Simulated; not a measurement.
## Optical spectrum of MgTe, level by level

How far do the settings move the optical read-outs of MgTe?

Main program and level: unnamed code; DFT, PBE, plane-wave PAW, default files, scalar-relativistic, independent-particle optical response without local fields.

Report form: the programs' logs are mostly left out.

In doubt: masses and optical values from hybrid runs of this build are listed as unsure, which bears on optical spectra.

### Step 1. Set-up

Symmetry: P6_3mc, No. 186, hexagonal system. The conventional cell has a = 4.520 Å, b = 4.520 Å, c = 7.330 Å, α = 90.00°, β = 90.00°, γ = 120.00°. Nearest to Te lie 4 Mg at 2.74 to 2.82 Å. Mg has 4 Te at 2.74 to 2.82 Å nearest. Farther neighbours and most contacts between anions are not listed.

### Step 2. Spectrum

With the density converged, the vertical transitions are summed over the zone.

Contents of input.yaml:

```yaml
crystal:
  lattice:
    - [4.52, 0.0, 0.0]
    - [-2.26, 3.9144348251, 0.0]
    - [0.0, 0.0, 7.33]
  atoms:
    - { symbol: Te, position: [0.6666666667, 0.3333333333, 0.885] }
    - { symbol: Te, position: [0.3333333333, 0.6666666667, 0.385] }
    - { symbol: Mg, position: [0.6666666667, 0.3333333333, 0.5] }
    - { symbol: Mg, position: [0.3333333333, 0.6666666667, 0.0] }
kpoints:
  mp_grid: { grid: [6, 6, 3] }
scf:
  occupations: { method: fixed }
hamiltonian:
  xc: pbe
  pseudopotentials: { kind: paw }
output:
  optics:
    e_range: [0, 20]
    de: 0.05
    sigma: 0.1
    nscf_kmesh: { grid: [9, 9, 4] }
    bands: { spectra_wanted_up_to: 20 }
```

Started as:

```bash
> dft run input.yaml --threads 4 --pin off --max-ram 8192MiB --backend cpu --events-out ev --progress --plain --runs-dir out
```

Wall time 64 s (4 threads of AMD EPYC 7R13 (Zen 3), shared host); peak memory 1.5 GiB; 4.2 min of CPU time.

Read-outs, printed or worked out from the files:

| Quantity | Value |
| --- | --- |
| electronic dielectric constant ε∞, mean over x, y and z (by symmetry where fewer were run) | 6.075 |
| absorption onset, first axis (α over 10⁴ cm⁻¹, or the direct gap if that lies higher) | 2.743 eV |
| main peak of Im epsilon, first axis | 4.566 eV |
| centre of weight of the strongest loss peak in the window | 14.13 eV |
| photocurrent from vertical transitions in a film 500 nm thick on a perfect mirror (two passes), AM1.5G, no front reflection, all carriers collected | 3.778 mA/cm² |
| least direct gap on the mesh | 2.561 eV |
| bands summed | 85 |
| spectra valid up to | 28.59 eV |
| program's estimate of the k-sum error in Im epsilon | 0.11 % |
| electrons in the f-sum | 28.68 |

The Im ε has structure finer than the step of the table below, so its rows give means over 0.5 eV, whole bins alone (the curve runs from 0 to 20 eV). Peaks (eV: height): E ∥ x or y 4.55: 21.4; E ∥ z 4.45: 19.0, 5.20: 13.2.

Im ε against photon energy; means over each step:

```
photon energy (eV)  E ∥ x or y  E ∥ z
               2.0           0      0
               2.5      0.0294  0.165
               3.0       0.626  0.906
               3.5        1.54   1.68
               4.0        6.88   10.5
               4.5        17.3   15.8
               5.0        11.2   10.7
               5.5        10.3   10.6
               6.0        8.89   8.13
               6.5        7.27   6.63
               7.0        5.16   4.88
               7.5        3.52   3.57
               8.0        2.76   2.77
               8.5        1.93   1.77
               9.0        1.43   1.34
               9.5        1.10   1.12
              10.0       0.868  0.908
              10.5       0.671  0.739
              11.0       0.515  0.591
              11.5       0.441  0.528
              12.0       0.416  0.449
              12.5       0.463  0.415
              13.0       0.475  0.377
              13.5       0.389  0.346
              14.0       0.321  0.317
              14.5       0.384  0.343
              15.0       0.338  0.343
              15.5       0.283  0.296
              16.0       0.263  0.249
              16.5       0.215  0.229
              17.0       0.195  0.216
              17.5       0.183  0.205
              18.0       0.155  0.165
              18.5       0.139  0.137
              19.0       0.129  0.134
              19.5       0.121  0.118
```

### Step 3. Base functional on a coarse mesh, 5×5×3

To tell the functional's effect from that of the sum over k, the base functional is repeated as a sum at the points of a coarse mesh.

input.yaml, the sections that differ from step 2:

```yaml
kpoints:
  mp_grid: { grid: [4, 4, 2] }
scf:
  occupations: { method: fixed }
  n_extra_bands: 16
output:
  optics:
    e_range: [0, 12]
    de: 0.05
    sigma: 0.2
    nscf_kmesh: { grid: [5, 5, 3] }
    kdotp_interpolation: "off"
    bands: scf
# crystal, hamiltonian: as in step 2
```

Wall time 2.5 s (4 threads); peak memory 0.45 GiB.

Read-outs, printed or worked out from the files:

```
electronic dielectric constant ε∞, mean over x, y and z (by symmetry where fewer were run) : 6.230
least direct gap on the mesh                                                               : 2.559 eV
bands summed                                                                               : 42
spectra valid up to                                                                        : 10.23 eV
electrons in the f-sum                                                                     : 16.97
```

The sum runs over mesh points 0.32 Å⁻¹ apart with no interpolation, so peaks are partly noise of the mesh and static values carry its error.

The runs together, line E ∥ x or y. Table of Im ε, E ∥ x or y by photon energy; read off at these points:

```
photon energy (eV)  base run  base functional on a coarse mesh, 5×5×3
              2.00         0                                        0
              2.50    4.1e-4                                    0.692
              3.00     0.654                                    0.262
              3.50      1.24                                     2.59
              4.00      6.93                                     7.37
              4.50      20.2                                     25.1
              4.60      21.2                                     27.4
              5.00      9.87                                     7.66
              5.35      11.1                                     6.14
              5.50      9.95                                     6.40
              6.00      8.97                                     6.17
              6.50      7.44                                     8.44
              7.00      5.11                                     7.99
              7.50      3.41                                     3.87
              8.00      2.77                                     2.62
              8.50      1.96                                     1.85
              9.00      1.44                                     1.19
              9.50      1.07                                    0.781
             10.00     0.849                                    0.992
             10.50     0.677                                        -
             11.00     0.507                                        -
             11.50     0.447                                        -
             12.00     0.396                                        -
             12.50     0.456                                        -
             13.00     0.484                                        -
             13.50     0.389                                        -
             14.00     0.317                                        -
             14.50     0.392                                        -
             15.00     0.332                                        -
             15.50     0.280                                        -
             16.00     0.269                                        -
             16.50     0.214                                        -
             17.00     0.195                                        -
             17.50     0.187                                        -
             18.00     0.153                                        -
             18.50     0.137                                        -
             19.00     0.128                                        -
             19.50      0.12                                        -
             20.00     0.104                                        -
```

ε∞ goes from 6.08 to 6.23 and the least direct gap stays at 2.56 eV, in 3.9 % of the base run's time. The lines are 0.2 eV wide here and 0.1 eV there, which moves peaks by itself. This run lacks the estimate for the higher bands; the summed bands alone gave 6.04 in the other.

### Step 4. Hybrid HSE06

With a share of exact exchange the empty bands move up; the electron-hole attraction is still left out at this level.

This step: DFT, HSE06, plane-wave PAW, default files, scalar-relativistic, independent-particle optical response without local fields.

Edit input.yaml of step 3 so:

```diff
@@ -16,3 +16,3 @@
 hamiltonian:
-  xc: pbe
+  xc: hse06
   pseudopotentials: { kind: paw }
@@ -24,3 +24,2 @@
     nscf_kmesh: { grid: [5, 5, 3] }
-    kdotp_interpolation: "off"
     bands: scf
```

Run time: 3.6 min. Hardware: 4 threads; peak memory 1.5 GiB.

This step gave:

| Property | Result |
| --- | --- |
| electronic dielectric constant ε∞, mean over x, y and z (by symmetry where fewer were run) | 5.054 |
| least direct gap on the mesh | 3.427 eV |
| spectra valid up to | 8.221 eV |
| electrons in the f-sum | 18.75 |

The sum runs over mesh points 0.32 Å⁻¹ apart with no interpolation, so peaks are partly noise of the mesh and static values carry its error.

The runs together, line E ∥ x or y. The Im ε, E ∥ x or y by photon energy; read off at these points:

```
photon energy (eV)  yardstick  hybrid HSE06
             2.000          0             0
             2.250     0.0104             0
             2.500      0.692             0
             2.750       2.03             0
             3.000      0.262        2.3e-4
             3.250      0.136        0.0788
             3.500       2.59          1.20
             3.750       9.15         0.800
             3.850       9.81         0.284
             4.000       7.37        0.0293
             4.250       9.31         0.481
             4.500       25.1          4.60
             4.600       27.4          7.19
             4.750       18.2          7.97
             5.000       7.66          5.72
             5.250       6.97          12.4
             5.500       6.40          23.6
             5.750       7.91          10.5
             6.000       6.17          7.09
             6.250       7.27          5.44
             6.400       8.92          5.53
             6.500       8.44          6.02
             6.750       7.86          7.30
             7.000       7.99          5.36
             7.250       5.97          7.16
             7.500       3.87          7.21
             7.750       2.90          7.16
             8.000       2.62          8.46
             8.250       1.86             -
             8.500       1.85             -
             8.750       1.32             -
             9.000       1.19             -
             9.250       1.01             -
             9.500      0.781             -
             9.750      0.893             -
            10.000      0.992             -
```

Against “base functional on a coarse mesh, 5×5×3”: ε∞ goes from 6.23 to 5.05 and the least direct gap goes from 2.56 to 3.43 eV, at 85 times that run's time.

### Step 5. Functional LDA

The cell stays as it is, so only the potential changes with the functional.

This step: DFT, LDA, plane-wave PAW, default files, scalar-relativistic, independent-particle optical response without local fields.

Edit input.yaml of step 4 so:

```diff
@@ -11,8 +11,7 @@
 kpoints:
-  mp_grid: { grid: [4, 4, 2] }
+  mp_grid: { grid: [6, 6, 3] }
 scf:
   occupations: { method: fixed }
-  n_extra_bands: 16
 hamiltonian:
-  xc: hse06
+  xc: lda
   pseudopotentials: { kind: paw }
@@ -20,6 +19,6 @@
   optics:
-    e_range: [0, 12]
+    e_range: [0, 20]
     de: 0.05
-    sigma: 0.2
-    nscf_kmesh: { grid: [5, 5, 3] }
-    bands: scf
+    sigma: 0.1
+    nscf_kmesh: { grid: [9, 9, 4] }
+    bands: { spectra_wanted_up_to: 20 }
```

Run time: 64 s. Hardware: 4 threads; peak memory 1.6 GiB; 4.2 min of CPU time.

Numbers from this step:

* electronic dielectric constant ε∞, mean over x, y and z (by symmetry where fewer were run): 6.346
* absorption onset, first axis (α over 10⁴ cm⁻¹, or the direct gap if that lies higher): 2.499 eV
* main peak of Im epsilon, first axis: 4.442 eV
* centre of weight of the strongest loss peak in the window: 13.96 eV
* photocurrent from vertical transitions in a film 500 nm thick on a perfect mirror (two passes), AM1.5G, no front reflection, all carriers collected: 6.413 mA/cm²
* least direct gap on the mesh: 2.317 eV
* bands summed: 85
* spectra valid up to: 28.43 eV
* electrons in the f-sum: 28.85

The runs together, line E ∥ x or y. Im ε, E ∥ x or y against photon energy; read off at these points:

```
photon energy (eV)  base run  functional LDA
              2.00         0               0
              2.50    4.1e-4           0.235
              3.00     0.654           0.939
              3.50      1.24            2.40
              4.00      6.93            8.66
              4.50      20.2            20.7
              5.00      9.87            9.10
              5.35      11.1            10.5
              5.50      9.95            9.48
              6.00      8.97            8.41
              6.50      7.44            7.44
              7.00      5.11            4.56
              7.50      3.41            3.26
              8.00      2.77            2.49
              8.50      1.96            1.79
              9.00      1.44            1.35
              9.50      1.07            1.02
             10.00     0.849           0.790
             10.50     0.677           0.638
             11.00     0.507           0.479
             11.50     0.447           0.420
             12.00     0.396           0.393
             12.50     0.456           0.452
             13.00     0.484           0.470
             13.50     0.389           0.380
             14.00     0.317           0.300
             14.50     0.392           0.390
             15.00     0.332           0.350
             15.50     0.280           0.289
             16.00     0.269           0.270
             16.50     0.214           0.215
             17.00     0.195           0.198
             17.50     0.187           0.191
             18.00     0.153           0.156
             18.50     0.137           0.144
             19.00     0.128           0.131
             19.50      0.12           0.123
             20.00     0.104           0.105
```

ε∞ goes from 6.08 to 6.35, the least direct gap goes from 2.56 to 2.32 eV, the onset goes from 2.74 to 2.50 eV and the main peak goes from 4.57 to 4.44 eV, at about the same cost.

### Step 6. Spin-orbit coupling

Does spin-orbit coupling matter here? It needs spinor wave functions, so it costs several times more.

This step: DFT, PBE, plane-wave PAW, default files, with spin-orbit coupling, independent-particle optical response without local fields.

Edit input.yaml of step 5 so:

```diff
@@ -15,4 +15,7 @@
 hamiltonian:
-  xc: lda
-  pseudopotentials: { kind: paw }
+  xc: pbe
+  pseudopotentials: { kind: paw_fr }
+magnetization:
+  noncollinear: true
+  spin_orbit: true
 output:
```

Wall time 13 min (4 threads); peak memory 3.6 GiB; 39 min of CPU time.

Numbers from this step:

* electronic dielectric constant ε∞, mean over x, y and z (by symmetry where fewer were run): 6.110
* main peak of Im epsilon, first axis: 4.545 eV
* centre of weight of the strongest loss peak in the window: 14.12 eV
* photocurrent from vertical transitions in a film 500 nm thick on a perfect mirror (two passes), AM1.5G, no front reflection, all carriers collected: 6.332 mA/cm²
* least direct gap on the mesh: 2.338 eV
* bands summed: 169
* spectra valid up to: 28.37 eV
* program's estimate of the k-sum error in Im epsilon: 0.09 %
* electrons in the f-sum: 28.50

The runs together, line E ∥ x or y. Table of Im ε, E ∥ x or y by photon energy; read off at these points:

```
photon energy (eV)  base run  spin-orbit coupling
              2.00         0                    0
              2.50    4.1e-4                0.226
              3.00     0.654                0.649
              3.50      1.24                 2.06
              4.00      6.93                 6.88
              4.50      20.2                 19.5
              5.00      9.87                 11.5
              5.35      11.1                 9.44
              5.50      9.95                 10.5
              6.00      8.97                 7.90
              6.50      7.44                 6.88
              7.00      5.11                 5.57
              7.50      3.41                 3.47
              8.00      2.77                 2.75
              8.50      1.96                 1.97
              9.00      1.44                 1.48
              9.50      1.07                 1.09
             10.00     0.849                0.881
             10.50     0.677                0.676
             11.00     0.507                0.523
             11.50     0.447                0.454
             12.00     0.396                0.438
             12.50     0.456                0.447
             13.00     0.484                0.486
             13.50     0.389                0.393
             14.00     0.317                0.320
             14.50     0.392                0.383
             15.00     0.332                0.342
             15.50     0.280                0.289
             16.00     0.269                0.272
             16.50     0.214                0.214
             17.00     0.195                0.201
             17.50     0.187                0.189
             18.00     0.153                0.156
             18.50     0.137                0.140
             19.00     0.128                0.130
             19.50      0.12                0.121
             20.00     0.104                0.109
```

ε∞ goes from 6.08 to 6.11, the least direct gap goes from 2.56 to 2.34 eV, the onset goes from 2.74 to 2.50 eV and the main peak goes from 4.57 to 4.55 eV, at 12 times the base run's time.

### Step 7. Runs side by side

Times are for 4 threads of AMD EPYC 7R13 (Zen 3), shared host. Results by setting:

```
no.                                                        run  electronic dielectric constant ε∞, mean over x, y and z (by symmetry where fewer were run)  least direct gap on the mesh (eV)     time  memory (GiB)
  1                                                   spectrum                                                                                       6.075                              2.561     64 s           1.5
  2  base functional on a coarse mesh, 5×5×3 (k not converged)                                                                                       6.230                              2.559    2.5 s          0.45
  3                             hybrid HSE06 (k not converged)                                                                                       5.054                              3.427  3.6 min           1.5
  4                                             functional LDA                                                                                       6.346                              2.317     64 s           1.6
  5                                        spin-orbit coupling                                                                                       6.110                              2.338   13 min           3.6
```

### Step 8. Summary of results

- electronic dielectric constant ε∞, mean over x, y and z (by symmetry where fewer were run) (independent particles): 6.08
- absorption onset, first axis (α over 10⁴ cm⁻¹, or the direct gap if that lies higher): 2.74 eV
- main peak of Im epsilon, first axis: 4.57 eV
- centre of weight of the strongest loss peak in the window, first axis: 14.1 eV
- photocurrent from vertical transitions in a film 500 nm thick on a perfect mirror (two passes), AM1.5G, no front reflection, all carriers collected: 3.78 mA/cm²

**Reading.** ε∞ moves most in “hybrid HSE06, against base functional on a coarse mesh, 5×5×3” (-19 %) and “functional LDA” (+4 %). It changes by under 1 % in “spin-orbit coupling”. The absorption coefficient passes 10⁴ cm⁻¹ at 2.74 eV, inside the visible range. Across the runs of step 7 the electronic dielectric constant ε∞, mean over x, y and z (by symmetry where fewer were run) runs from 5.05 (hybrid HSE06 (k not converged)) to 6.35 (functional LDA), while the wall time spans a factor of 316. Excitons and phonon-assisted transitions are missing, and so are local fields; PBE gaps are as a rule too small, which pulls the onset down and ε∞ up. In the base run ε includes the program's bounded estimate of what the bands above those summed add. Spin-orbit coupling is left out of the base run although heavy atoms are present.

[Logs are printed without paths, hosts, clocks, repeated set-up lines and the standing remarks that a program may print on its own settings, such as how far it seeks lower states.]

[Hosts, paths, dates, database ids (printed as entryN), source tags and the programs' standing remarks are cut or masked in the printed files.]
